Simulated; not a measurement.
# The substitutional impurity Ru_Al in AlH3 (R-3c) at charge +1, part 3 of 3

How does the lattice of AlH3 (R-3c) respond to Ru_Al at charge +1, and which states lie at the filling edge? The model is a cell of 64 host atoms with 1 Al taken out and 1 Ru put in.

Plane-wave PAW DFT, PBEsol; relaxation and single points of a defect supercell at fixed charge in a uniform background.

So far. Step 2 (Relaxation, PBEsol): After 100 cycles the residual stands at 0.16, against 0.90 at cycle 51 and a least value of 0.16. The cap of 100 cycles in the input ended the loop.

### 4. Single point on the relaxed structure

Level of this step: plane-wave PAW DFT, PBEsol; single point of a charged defect supercell on the structure relaxed with PBEsol.

The relaxed structure is kept and the sampling changed to a 2×2×2 shifted mesh. This run also reports how far each state near the gap is spread.

The sampling is now a 2×2×2 shifted mesh.

qp1.point/input.yaml

```yaml
crystal:
  checkpoint: "../qp1.relax_smeared.run"
  host: checkpoint
total_charge: 1
basis:
  ecutwfc: 420
  xc_grid: 2
hamiltonian:
  xc: pbesol
kpoints:
  mp_grid: { grid: [2, 2, 2], shift: [0.5, 0.5, 0.5] }
scf:
  occupations: { method: fermi_dirac, width: 0.01 }
  max_iter: 100
output:
  forces: true
  eigenvalues: true
  charged_corrections:
    epsilon: [4.97, 4.97, 5.17]
    static_epsilon: [11.61, 11.61, 14.44]
    defect_position: [0.5, 0.5, 0.5]
  eigenstates: { localisation: true }
  populations: true
checkpoint:
  read: "../qp1.relax_smeared.run"
  write: "../qp1.point.run"
  compress: false
  write_wavefunctions: false
  write_every: 100000
```

On the command line:

```console
dft run input.yaml --threads 2 --pin off --max-ram 3768MiB --backend cpu --events-out ev --progress --plain --runs-dir out
```

Numbers of over 12 decimals in the logs are rounded to 6 here.

Log:

```text
[...]
crystal.checkpoint: the structure is that of <dir>, a `relax` run, at its step 19: its result, under pbesol at a charge of 1 e; 64 atoms read, 0 with a starting moment; crystal.structure_sha256 for this input is
[...]
Crystal: 64 atoms, lattice volume = 513.518 Å³
Basis set: ecut = 420 eV, 10017 PW (Γ), exchange–correlation on 128×128×128 points (8 copies of the dense FFT grid, shifted against one another)
Bands: 118, of which v1, the nominal top of the filled ones, is band 54 counted from 1 (53 counted from 0)
Symmetry: 1 space group operations
[...]
k-points: 4 of 8 (time reversal used)
[...]
Stability of the state it starts from, as read at its close in the unpolarized treatment: not read negative (Ritz values of 1 − χ₀K, real part plus size of imaginary part, from 1.1 to 1.2, by its mixing steps under no symmetry)
[...]
iter 1 solved again at ethr=5.01e-5 eV; its pass at ethr=3.10e-3 eV (dr2=5.41e-2 eV) is discarded
[...]
SCF iter   6: F=-14438.538670 eV  HF=-14438.538670 eV  |F-HF|=3.07e-9  |Δ(HF+E_count)|=   1.01e-7  Δρ=1.92e-6  dr2=1.88e-8  ethr=9.26e-11  ⟨swp⟩=8.8  Hψ=2208  notcnv=0
SCF 1 converged in 6 iterations: F = -14438.538670 eV  dr2 = 1.88e-8
[...]
SCF converged after 6 iterations
Free energy (F): -14438.538670 eV
[...]
Internal energy: -14438.538670 eV  (E = F + TS)
E sigma→0 (E₀):  -14438.538670 eV
Fermi energy:    3.563199 eV
[...]
--- Forces (eV/Å), atoms counted from 1 ---
  atom   1  Al    -0.00348089     0.00260066    -0.01836787
  atom   2  Al    -0.02115039     0.01894368    -0.06962890
  [... 6 atoms left out ...]
  atom   9  Al     0.02664476     0.03877121     0.05136105
  [... 3 atoms left out ...]
  atom  13  H      0.07707379     0.12346153     0.05697964
  [... 9 atoms left out ...]
  atom  23  H      0.07819436    -0.08277478     0.05561134
  [... 4 atoms left out ...]
  atom  28  H      0.04498932    -0.02752135    -0.13553811
  [... 9 atoms left out ...]
  atom  38  H     -0.15416973    -0.03048827     0.09792399
  [... 2 atoms left out ...]
  atom  41  Al    -0.05876844    -0.01834088     0.03964536
  [... 1 atom left out ...]
  atom  43  H     -0.05390601     0.05971602    -0.06664349
  [... 2 atoms left out ...]
  atom  46  H     -0.06452966     0.05089551     0.11091848
  [... 9 atoms left out ...]
  atom  56  H     -0.12403228    -0.12264164    -0.15363345
  [... 1 atom left out ...]
  atom  58  Ru     0.12657350     0.00216736    -0.04993496
  [... 6 atoms left out ...]
  max |Σ_I F_I| component: 1.54e-5 eV/Å
[...]
F Makov-Payne    = n/a  (the rows are of the electrons' constant alone; dft place-levels tells what screens the charge)
[...]
--- Band table (eV) ---
[...]
[... further k-points left out ...]
--- Löwdin populations: 64 sites ---
  site symbol       q [e]
     0     Al      2.3360
     1     Al      2.3136
  [... 6 atoms left out ...]
     8     Al      2.3376
  [... 3 atoms left out ...]
    12      H      1.1372
  [... 9 atoms left out ...]
    22      H      1.1414
  [... 4 atoms left out ...]
    27      H      1.0668
  [... 9 atoms left out ...]
    37      H      1.1080
  [... 2 atoms left out ...]
    40     Al      2.3600
  [... 1 atom left out ...]
    42      H      1.0087
  [... 2 atoms left out ...]
    45      H      1.0032
  [... 9 atoms left out ...]
    55      H      1.1224
  [... 1 atom left out ...]
    57     Ru     15.7671
  [... 6 atoms left out ...]
  spilling = 0.007779 (of n_electrons = 108.000000)
```

Run time: 27 s. Hardware: 2 threads of Arm Neoverse V2, shared host; peak memory 1 GiB.

Under PBEsol at a 2×2×2 shifted mesh the largest force component on this structure is 0.15 eV/Å, so it isn't at rest in these settings.

States next to the filling edge at the first k-point, on the run's own zero (eigenstates.tsv). The participation number counts the atoms that a state is spread over, of 64; bands count from 0.

```tsv
spin	band	energy (eV)	occupation	participation	largest share on	share
both	48	1.442	2.00	36.0	H63	0.06
both	49	1.521	2.00	29.3	H31	0.08
both	50	1.613	2.00	33.6	H55	0.07
both	51	1.658	2.00	32.0	H54	0.09
both	52	2.191	2.00	6.0	Ru58	0.39
both	53	2.248	2.00	8.7	Ru58	0.31
both	54	4.896	0.00	29.6	Ru58	0.10
both	55	5.177	0.00	41.3	Ru58	0.07
both	56	5.324	0.00	22.2	Ru58	0.15
both	57	5.489	0.00	36.6	Ru58	0.11
both	58	5.611	0.00	37.6	Ru58	0.11
```

Under PBEsol at the first k-point of a 2×2×2 shifted mesh, the highest filled state is spread over 9 of 64 atoms, and the lowest empty one, 2.65 eV above it, is spread over 30 of 64 atoms.

Löwdin populations of the atoms near the centre, and their excess over far atoms of the same element, which can also hold differences between inequivalent host sites (the log counts sites from 0):

```tsv
atom	distance from the centre (Å)	electrons	excess
Ru58	0.31	15.767	-
H23	1.45	1.141	-0.051
H38	1.50	1.108	-0.084
H56	1.70	1.122	-0.070
H13	1.71	1.137	-0.055
H28	1.78	1.067	-0.125
H43	1.79	1.009	-0.184
H46	1.93	1.003	-0.189
```

### 5. Results

```
charge                                                                 : +1
total moment                                                           : none, the run has no spin polarisation
energy gained in the first finished relaxation of this state as set up : 3.94 eV, from the randomly displaced start
largest displacement from the ideal sites                              : 1.43 Å
neighbours of Ru58                                                     : H 1.63, H 1.63, H 1.65, H 1.68, H 1.69, H 1.70, H 1.71 Å
move of Ru58 off its site                                              : 0.31 Å
highest filled state at the first k-point                              : spread over 9 of 64 atoms
lowest empty state at the first k-point                                : 2.65 eV above it, spread over 30 of 64 atoms
```

**Reading.** At charge +1 the cell relaxes by 3.94 eV from its start (a figure that depends in part on that start) in its first finished relaxation; after the last one (PBEsol) atoms stand up to 1.43 Å from the ideal sites; at the first k-point the highest filled state is spread over 9 of 64 atoms and the lowest empty one lies 2.65 eV above it. The energy fell by 3.939 eV from the randomly displaced start; against the sites as typed, H46 ends farthest off, by 1.43 Å, once the mean shift is taken out. Fixed occupations did not converge here, and a width of 0.01 eV did. Keep in mind: the images are only 8.7 Å apart; PBEsol makes the gap too small and tends to spread out bound carriers; spin–orbit coupling, which can matter with heavy atoms, is left out; force components of up to 0.15 eV/Å remain in a run at the final settings.

[Logs are printed without paths, hosts, clocks, repeated set-up lines and the standing remarks that a program may print on its own settings, such as how far it seeks lower states.]

[Hosts, paths, dates, database ids (printed as entryN), source tags and the programs' standing remarks are cut or masked in the printed files.]

[A defect's name tells the site on which it was built; relaxed atoms can leave that site.]

[For some hosts the program warned that the k-mesh of the response run may be too coarse for force constants and the static dielectric constant; such warnings are not shown here.]
